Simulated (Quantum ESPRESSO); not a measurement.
# AlAs (F-43m): converging a phonon run, part 6 of 8

Wanted: convergence of the phonon frequencies of AlAs (F-43m).

Quantum ESPRESSO 7.5; DFT LDA, scalar-relativistic, plane waves, PseudoDojo norm-conserving pseudopotentials.

So far. Step 39 (Zone-centre response, ecutrho 640 Ry): The highest optical mode without the LO-TO term lies at 358.9 cm⁻¹, +0.0 from the run before. Step 41 (Linear response at Γ, ecutrho 800 Ry): The highest optical mode without the LO-TO term lies at 358.9 cm⁻¹, +0.0 from the run before. The relaxed cell has a = 5.624 Å (conventional setting).

### Step 42. Self-consistent run for the response, ecutrho 960 Ry

scf.in

```
 &control
    calculation='scf',
    prefix='x',
    outdir='./tmp',
    pseudo_dir='./pseudo',
    tprnfor=.true.,
    tstress=.true.,
 /
 &system
    ibrav=2,
    celldm(1)=10.62802548,
    nat=2,
    ntyp=2,
    ecutwfc=80.0,
    ecutrho=960.0,
    occupations='fixed',
    nbnd=11,
 /
 &electrons
    conv_thr=1.0d-12,
    mixing_beta=0.7,
    electron_maxstep=100,
 /
ATOMIC_SPECIES
 Al     26.9815  Al.upf
 As     74.9216  As.upf
ATOMIC_POSITIONS crystal
 Al     0.000000000   0.000000000   0.000000000
 As     0.250000000   0.250000000   0.250000000
K_POINTS automatic
 12 12 12 0 0 0
```

The run is started by

```bash
OMP_NUM_THREADS=1 mpirun -n 4 pw.x -nk 4 -in scf.in > scf.out
```

Output:

```text
[banners, grids, parts of the stress and lines that vanish by symmetry left out]
[banner, memory and clock lines left out]
Program PWSCF v.7.5

[...]
kinetic-energy cutoff     =      80.0000  Ry
     charge density cutoff     =     960.0000  Ry
     scf convergence threshold =      1.0E-12
[...]
Exchange-correlation= SLA  PW   NOGX NOGC
                           (   1   4   0   0   0   0   0)
[...]
24 Sym. Ops. (no inversion) found
[...]
number of k points=    72
[...]
End of self-consistent calculation
[...]
highest occupied, lowest unoccupied level (ev):     6.4629    7.7857
!    total energy              =    -216.74449646 Ry
[...]
convergence has been achieved in  11 iterations
[...]
atom    1 type  1   force =     0.00000000    0.00000000    0.00000000
     atom    2 type  2   force =     0.00000000    0.00000000   -0.00000000
     Total force =     0.000000     Total SCF correction =     0.000000
[...]
total   stress  (Ry/bohr**3)                   (kbar)     P=       -1.19
[...]
XML data file, charge density, pseudopotentials, collected wavefunctions
```

Wall time 19 s (4 MPI ranks of Arm Neoverse V1, shared host); 77 s of CPU time.

### Step 43. Zone-centre response, ecutrho 960 Ry

It starts from a fresh copy of the ground state of step 42.

ph.in

```
phonons
 &inputph
    prefix='x',
    outdir='./tmp',
    fildyn='s.dyn',
    tr2_ph=1.0d-18,
    epsil=.true.,
 /
0.000000000000 0.000000000000 0.000000000000
```

The run is started by

```bash
OMP_NUM_THREADS=1 mpirun -n 4 ph.x -nk 4 -in ph.in > ph.out
```

Output:

```text
[banners, grids, parts of the stress and lines that vanish by symmetry left out]
[banner, memory and clock lines left out]
Program PHONON v.7.5

[...]
Exchange-correlation= PW
                           (   1   4   0   0   0   0   0)
[...]
kinetic-energy cut-off    =      80.0000  Ry
     charge density cut-off    =     960.0000  Ry
     convergence threshold     =      1.0E-18
[...]
Exchange-correlation= PW
                           (   1   4   0   0   0   0   0)
[...]
q = (   0.0000000   0.0000000   0.0000000 )
     25 Sym.Ops. (with q -> -q+G )
     G cutoff = 2746.7344  ( 150541 G-vectors)     FFT grid: ( 75, 75, 75)
     G cutoff =  915.5781  (  29003 G-vectors)  smooth grid: ( 45, 45, 45)
     number of k points=    72
[...]
Mode symmetry, T_d (-43m)  point group:
[...]
Dielectric constant
[...]
End of electric fields calculation
          Dielectric constant in cartesian axis
[...]
Ey  (       -0.00000        2.13013        0.00000 )
      Ez  (        0.00000       -0.00000        2.13013 )
           atom    2  As    Mean Z*:       -2.13702
      Ex  (       -2.13702       -0.00000        0.00000 )
      Ey  (        0.00000       -2.13702       -0.00000 )
      Ez  (       -0.00000       -0.00000       -2.13702 )
          Effective charges Sum: Mean:       -0.00689
[...]
Effective charges (d Force / dE) in cartesian axis with asr applied:
           atom    1  Al    Mean Z*:        2.13358
[...]
atom    2  As    Mean Z*:       -2.13358
[...]
q = (    0.000000000   0.000000000   0.000000000 )
[...]
freq (    1) =       0.122176 [THz] =       4.075349 [cm-1]
     freq (    2) =       0.122176 [THz] =       4.075349 [cm-1]
     freq (    3) =       0.122176 [THz] =       4.075349 [cm-1]
     freq (    4) =      10.759874 [THz] =     358.910767 [cm-1]
     freq (    5) =      10.759874 [THz] =     358.910767 [cm-1]
     freq (    6) =      10.759874 [THz] =     358.910767 [cm-1]
[...]
Mode symmetry, T_d (-43m)  point group:
     freq (   1-   3) =          4.1  [cm-1]   --> T_2  G_15 P_4   I+R
     freq (   4-   6) =        358.9  [cm-1]   --> T_2  G_15 P_4   I+R
```

Wall time 7.2 min (4 MPI ranks); 29 min of CPU time.

The highest optical mode without the LO-TO term lies at 358.9 cm⁻¹, +0.0 from the run before.

### Step 44. The series together: ecutrho/ecutwfc

No sum rule. Series, by row:

```csv
ecutrho/ecutwfc,mode 1 (cm⁻¹),mode 2 (cm⁻¹),mode 3 (cm⁻¹),mode 4 (cm⁻¹),mode 5 (cm⁻¹),mode 6 (cm⁻¹),mean ε∞,pressure (GPa),CPU time (s)
6,4.07,4.07,4.07,358.9,358.9,358.9,9.454,-0.12,1730
8,4.08,4.08,4.08,358.9,358.9,358.9,9.454,-0.12,1703
10,4.08,4.08,4.08,358.9,358.9,358.9,9.454,-0.12,1751
12,4.08,4.08,4.08,358.9,358.9,358.9,9.454,-0.12,1805
```

Shifts of the modes along the series. The frequency less that of the tightest run, optical mode 1 stays at 0 cm⁻¹ for ecutrho/ecutwfc from 6 to 12.

The optical modes lie up to 0.0 cm⁻¹ from the reference run of the series, and 0.00 cm⁻¹ in the run next to it. These are the frequencies of ph.x before the sum rule.

### Step 45. Ground state, conv_thr 0.0001 Ry

Changes to scf.in since step 42:

```diff
@@ -14,3 +14,2 @@
     ecutwfc=80.0,
-    ecutrho=960.0,
     occupations='fixed',
@@ -19,3 +18,3 @@
  &electrons
-    conv_thr=1.0d-12,
+    conv_thr=1.0d-04,
     mixing_beta=0.7,
```

The run is started by

```bash
OMP_NUM_THREADS=1 mpirun -n 4 pw.x -nk 4 -in scf.in > scf.out
```

Output:

```text
[banners, grids, parts of the stress and lines that vanish by symmetry left out]
[banner, memory and clock lines left out]
Program PWSCF v.7.5

[...]
kinetic-energy cutoff     =      80.0000  Ry
     charge density cutoff     =     320.0000  Ry
     scf convergence threshold =      1.0E-04
[...]
Exchange-correlation= SLA  PW   NOGX NOGC
                           (   1   4   0   0   0   0   0)
[...]
24 Sym. Ops. (no inversion) found
[...]
number of k points=    72
[...]
End of self-consistent calculation
[...]
highest occupied, lowest unoccupied level (ev):     6.4586    7.7860
!    total energy              =    -216.74449115 Ry
[...]
convergence has been achieved in   4 iterations
[...]
atom    1 type  1   force =     0.00000000   -0.00000000    0.00000000
     atom    2 type  2   force =     0.00000000    0.00000000   -0.00000000
     Total force =     0.000000     Total SCF correction =     0.000000
[...]
total   stress  (Ry/bohr**3)                   (kbar)     P=        1.77
[...]
XML data file, charge density, pseudopotentials, collected wavefunctions
```

Run time: 9.2 s. Hardware: 4 MPI ranks; 37 s of CPU time.

### Step 46. Linear response at Γ, conv_thr 0.0001 Ry

A loose ground state leaves noise in the wavefunctions that the response inherits.

It starts from a fresh copy of the ground state of step 45.

ph.in is that of step 43.

The run is started by

```bash
OMP_NUM_THREADS=1 mpirun -n 4 ph.x -nk 4 -in ph.in > ph.out
```

Output:

```text
[banners, grids, parts of the stress and lines that vanish by symmetry left out]
[banner, memory and clock lines left out]
Program PHONON v.7.5

[...]
Exchange-correlation= PW
                           (   1   4   0   0   0   0   0)
[...]
kinetic-energy cut-off    =      80.0000  Ry
     charge density cut-off    =     320.0000  Ry
     convergence threshold     =      1.0E-18
[...]
Exchange-correlation= PW
                           (   1   4   0   0   0   0   0)
[...]
q = (   0.0000000   0.0000000   0.0000000 )
     25 Sym.Ops. (with q -> -q+G )
     G cutoff =  915.5781  (  29003 G-vectors)     FFT grid: ( 45, 45, 45)
     number of k points=    72
[...]
Mode symmetry, T_d (-43m)  point group:
[...]
Dielectric constant
[...]
End of electric fields calculation
          Dielectric constant in cartesian axis
          (       9.432030110       0.000000000       0.000000000 )
          (       0.000000000       9.432030110       0.000000000 )
          (      -0.000000000       0.000000000       9.432030110 )
          Effective charges (d Force / dE) in cartesian axis without acoustic sum rule applied (asr)
           atom    1  Al    Mean Z*:        2.13392
      Ex  (        2.13392       -0.00000       -0.00000 )
      Ey  (       -0.00000        2.13392       -0.00000 )
      Ez  (       -0.00000        0.00000        2.13392 )
           atom    2  As    Mean Z*:       -2.13049
      Ex  (       -2.13049       -0.00000        0.00000 )
      Ey  (       -0.00000       -2.13049        0.00000 )
      Ez  (        0.00000       -0.00000       -2.13049 )
          Effective charges Sum: Mean:        0.00343
[...]
Effective charges (d Force / dE) in cartesian axis with asr applied:
           atom    1  Al    Mean Z*:        2.13220
[...]
atom    2  As    Mean Z*:       -2.13220
[...]
Representation #   1 modes #   1   2   3
[...]
End of self-consistent calculation
     Convergence has been achieved
     Representation #   2 modes #   4   5   6

     Self-consistent Calculation
```

Elapsed: 4.8 min, on 4 MPI ranks.

The run was cut off at its time limit.

### Step 47. Ground state, conv_thr 1e-06 Ry

Changes to scf.in since step 45:

```diff
@@ -18,3 +18,3 @@
  &electrons
-    conv_thr=1.0d-04,
+    conv_thr=1.0d-06,
     mixing_beta=0.7,
```

The run is started by

```bash
OMP_NUM_THREADS=1 mpirun -n 4 pw.x -nk 4 -in scf.in > scf.out
```

Output:

```text
[banners, grids, parts of the stress and lines that vanish by symmetry left out]
[banner, memory and clock lines left out]
Program PWSCF v.7.5

[...]
kinetic-energy cutoff     =      80.0000  Ry
     charge density cutoff     =     320.0000  Ry
     scf convergence threshold =      1.0E-06
[...]
Exchange-correlation= SLA  PW   NOGX NOGC
                           (   1   4   0   0   0   0   0)
[...]
24 Sym. Ops. (no inversion) found
[...]
number of k points=    72
[...]
End of self-consistent calculation
[...]
highest occupied, lowest unoccupied level (ev):     6.4635    7.7856
!    total energy              =    -216.74449640 Ry
[...]
convergence has been achieved in   6 iterations
[...]
atom    1 type  1   force =     0.00000000    0.00000000   -0.00000000
     atom    2 type  2   force =     0.00000000    0.00000000    0.00000000
     Total force =     0.000000     Total SCF correction =     0.000000
[...]
total   stress  (Ry/bohr**3)                   (kbar)     P=       -1.55
[...]
XML data file, charge density, pseudopotentials, collected wavefunctions
```

Elapsed: 12 s, on 4 MPI ranks; 46 s of CPU time.

### Step 48. Linear response at Γ, conv_thr 1e-06 Ry

It starts from a fresh copy of the ground state of step 47.

ph.in is that of step 46.

The run is started by

```bash
OMP_NUM_THREADS=1 mpirun -n 4 ph.x -nk 4 -in ph.in > ph.out
```

Output:

```text
[banners, grids, parts of the stress and lines that vanish by symmetry left out]
[banner, memory and clock lines left out]
Program PHONON v.7.5

[...]
Exchange-correlation= PW
                           (   1   4   0   0   0   0   0)
[...]
kinetic-energy cut-off    =      80.0000  Ry
     charge density cut-off    =     320.0000  Ry
     convergence threshold     =      1.0E-18
[...]
Exchange-correlation= PW
                           (   1   4   0   0   0   0   0)
[...]
q = (   0.0000000   0.0000000   0.0000000 )
     25 Sym.Ops. (with q -> -q+G )
     G cutoff =  915.5781  (  29003 G-vectors)     FFT grid: ( 45, 45, 45)
     number of k points=    72
[...]
Mode symmetry, T_d (-43m)  point group:
[...]
Dielectric constant
[...]
End of electric fields calculation
          Dielectric constant in cartesian axis
          (       9.457240386       0.000000000      -0.000000000 )
          (       0.000000000       9.457240386       0.000000000 )
          (      -0.000000000       0.000000000       9.457240386 )
          Effective charges (d Force / dE) in cartesian axis without acoustic sum rule applied (asr)
           atom    1  Al    Mean Z*:        2.12964
      Ex  (        2.12964       -0.00000       -0.00000 )
      Ey  (       -0.00000        2.12964        0.00000 )
      Ez  (       -0.00000        0.00000        2.12964 )
           atom    2  As    Mean Z*:       -2.13780
      Ex  (       -2.13780       -0.00000       -0.00000 )
      Ey  (       -0.00000       -2.13780       -0.00000 )
      Ez  (       -0.00000        0.00000       -2.13780 )
          Effective charges Sum: Mean:       -0.00815
[...]
Effective charges (d Force / dE) in cartesian axis with asr applied:
           atom    1  Al    Mean Z*:        2.13372
[...]
atom    2  As    Mean Z*:       -2.13372
[...]
Representation #   1 modes #   1   2   3
[...]
End of self-consistent calculation
     Convergence has been achieved
     Representation #   2 modes #   4   5   6
[...]
iter #   2   av.it.:  15.0
      thresh= 4.121E-06 alpha_mix =  0.700 |ddv_scf|^2 =  1.091E-10
```

Elapsed: 5.4 min, on 4 MPI ranks.

The run was cut off at its time limit.

### Step 49. Ground state, conv_thr 1e-08 Ry

Changes to scf.in since step 47:

```diff
@@ -18,3 +18,3 @@
  &electrons
-    conv_thr=1.0d-06,
+    conv_thr=1.0d-08,
     mixing_beta=0.7,
```

The run is started by

```bash
OMP_NUM_THREADS=1 mpirun -n 4 pw.x -nk 4 -in scf.in > scf.out
```

Output:

```text
[banners, grids, parts of the stress and lines that vanish by symmetry left out]
[banner, memory and clock lines left out]
Program PWSCF v.7.5

[...]
kinetic-energy cutoff     =      80.0000  Ry
     charge density cutoff     =     320.0000  Ry
     scf convergence threshold =      1.0E-08
[...]
Exchange-correlation= SLA  PW   NOGX NOGC
                           (   1   4   0   0   0   0   0)
[...]
24 Sym. Ops. (no inversion) found
[...]
number of k points=    72
[...]
End of self-consistent calculation
[...]
highest occupied, lowest unoccupied level (ev):     6.4630    7.7856
!    total energy              =    -216.74449646 Ry
[...]
convergence has been achieved in   8 iterations
[...]
atom    1 type  1   force =     0.00000000    0.00000000   -0.00000000
     atom    2 type  2   force =     0.00000000    0.00000000   -0.00000000
     Total force =     0.000000     Total SCF correction =     0.000000
[...]
total   stress  (Ry/bohr**3)                   (kbar)     P=       -1.22
[...]
XML data file, charge density, pseudopotentials, collected wavefunctions
```

Run time: 14 s. Hardware: 4 MPI ranks.

### Step 50. Linear response at Γ, conv_thr 1e-08 Ry

It starts from a fresh copy of the ground state of step 49.

ph.in is that of step 48.

The run is started by

```bash
OMP_NUM_THREADS=1 mpirun -n 4 ph.x -nk 4 -in ph.in > ph.out
```

Output:

```text
[banners, grids, parts of the stress and lines that vanish by symmetry left out]
[banner, memory and clock lines left out]
Program PHONON v.7.5

[...]
Exchange-correlation= PW
                           (   1   4   0   0   0   0   0)
[...]
kinetic-energy cut-off    =      80.0000  Ry
     charge density cut-off    =     320.0000  Ry
     convergence threshold     =      1.0E-18
[...]
Exchange-correlation= PW
                           (   1   4   0   0   0   0   0)
[...]
q = (   0.0000000   0.0000000   0.0000000 )
     25 Sym.Ops. (with q -> -q+G )
     G cutoff =  915.5781  (  29003 G-vectors)     FFT grid: ( 45, 45, 45)
     number of k points=    72
[...]
Mode symmetry, T_d (-43m)  point group:
[...]
Dielectric constant
[...]
End of electric fields calculation
          Dielectric constant in cartesian axis
          (       9.454545586       0.000000000       0.000000000 )
          (       0.000000000       9.454545586       0.000000000 )
          (       0.000000000       0.000000000       9.454545586 )
          Effective charges (d Force / dE) in cartesian axis without acoustic sum rule applied (asr)
           atom    1  Al    Mean Z*:        2.13008
      Ex  (        2.13008        0.00000       -0.00000 )
      Ey  (        0.00000        2.13008        0.00000 )
      Ez  (       -0.00000        0.00000        2.13008 )
           atom    2  As    Mean Z*:       -2.13702
      Ex  (       -2.13702       -0.00000       -0.00000 )
      Ey  (       -0.00000       -2.13702        0.00000 )
      Ez  (       -0.00000       -0.00000       -2.13702 )
          Effective charges Sum: Mean:       -0.00693
[...]
Effective charges (d Force / dE) in cartesian axis with asr applied:
           atom    1  Al    Mean Z*:        2.13355
[...]
atom    2  As    Mean Z*:       -2.13355
[...]
Representation #   1 modes #   1   2   3
[...]
End of self-consistent calculation
     Convergence has been achieved
     Representation #   2 modes #   4   5   6
[...]
[... iterations left out ...]
      iter #   5   av.it.:  15.2
      thresh= 6.207E-08 alpha_mix =  0.700 |ddv_scf|^2 =  1.495E-15
```

The job ended after 6.3 min (4 MPI ranks).

The run was cut off at its time limit.

### Step 51. Ground state, conv_thr 1e-10 Ry

Changes to scf.in since step 49:

```diff
@@ -18,3 +18,3 @@
  &electrons
-    conv_thr=1.0d-08,
+    conv_thr=1.0d-10,
     mixing_beta=0.7,
```

The run is started by

```bash
OMP_NUM_THREADS=1 mpirun -n 4 pw.x -nk 4 -in scf.in > scf.out
```

Output:

```text
[banners, grids, parts of the stress and lines that vanish by symmetry left out]
[banner, memory and clock lines left out]
Program PWSCF v.7.5

[...]
kinetic-energy cutoff     =      80.0000  Ry
     charge density cutoff     =     320.0000  Ry
     scf convergence threshold =      1.0E-10
[...]
Exchange-correlation= SLA  PW   NOGX NOGC
                           (   1   4   0   0   0   0   0)
[...]
24 Sym. Ops. (no inversion) found
[...]
number of k points=    72
[...]
End of self-consistent calculation
[...]
highest occupied, lowest unoccupied level (ev):     6.4629    7.7856
!    total energy              =    -216.74449646 Ry
[...]
convergence has been achieved in   9 iterations
[...]
atom    1 type  1   force =     0.00000000    0.00000000    0.00000000
     atom    2 type  2   force =     0.00000000    0.00000000   -0.00000000
     Total force =     0.000000     Total SCF correction =     0.000000
[...]
total   stress  (Ry/bohr**3)                   (kbar)     P=       -1.21
[...]
XML data file, charge density, pseudopotentials, collected wavefunctions
```

The job ended after 16 s (4 MPI ranks; 62 s of CPU time).

### Step 52. Zone-centre response, conv_thr 1e-10 Ry

It starts from a fresh copy of the ground state of step 51.

ph.in is that of step 50.

The run is started by

```bash
OMP_NUM_THREADS=1 mpirun -n 4 ph.x -nk 4 -in ph.in > ph.out
```

Output:

```text
[banners, grids, parts of the stress and lines that vanish by symmetry left out]
[banner, memory and clock lines left out]
Program PHONON v.7.5

[...]
Exchange-correlation= PW
                           (   1   4   0   0   0   0   0)
[...]
kinetic-energy cut-off    =      80.0000  Ry
     charge density cut-off    =     320.0000  Ry
     convergence threshold     =      1.0E-18
[...]
Exchange-correlation= PW
                           (   1   4   0   0   0   0   0)
[...]
q = (   0.0000000   0.0000000   0.0000000 )
     25 Sym.Ops. (with q -> -q+G )
     G cutoff =  915.5781  (  29003 G-vectors)     FFT grid: ( 45, 45, 45)
     number of k points=    72
[...]
Mode symmetry, T_d (-43m)  point group:
[...]
Dielectric constant
[...]
End of electric fields calculation
          Dielectric constant in cartesian axis
          (       9.454291943      -0.000000000       0.000000000 )
[...]
Ey  (        0.00000        2.13011       -0.00000 )
      Ez  (        0.00000       -0.00000        2.13011 )
           atom    2  As    Mean Z*:       -2.13693
      Ex  (       -2.13693        0.00000        0.00000 )
      Ey  (        0.00000       -2.13693        0.00000 )
      Ez  (        0.00000        0.00000       -2.13693 )
          Effective charges Sum: Mean:       -0.00682
[...]
Effective charges (d Force / dE) in cartesian axis with asr applied:
           atom    1  Al    Mean Z*:        2.13352
[...]
atom    2  As    Mean Z*:       -2.13352
[...]
q = (    0.000000000   0.000000000   0.000000000 )
[...]
freq (    1) =      -0.323884 [THz] =     -10.803615 [cm-1]
     freq (    2) =      -0.323884 [THz] =     -10.803615 [cm-1]
     freq (    3) =      -0.323884 [THz] =     -10.803615 [cm-1]
     freq (    4) =      10.757911 [THz] =     358.845293 [cm-1]
     freq (    5) =      10.757911 [THz] =     358.845293 [cm-1]
     freq (    6) =      10.757911 [THz] =     358.845293 [cm-1]
[...]
Mode symmetry, T_d (-43m)  point group:
     freq (   1-   3) =        -10.8  [cm-1]   --> T_2  G_15 P_4   I+R
     freq (   4-   6) =        358.8  [cm-1]   --> T_2  G_15 P_4   I+R
```

Wall time 6.6 min (4 MPI ranks).

The highest optical mode without the LO-TO term lies at 358.9 cm⁻¹; 23 response iterations.

(Part 6 of 8 ends here.)

[Host names and launcher messages were left out of these logs when they were recorded.]

[Logs are printed without paths, hosts, clocks, repeated set-up lines and the standing remarks that a program may print on its own settings, such as how far it seeks lower states.]

[Hosts, paths, dates, database ids (printed as entryN), source tags and the programs' standing remarks are cut or masked in the printed files.]
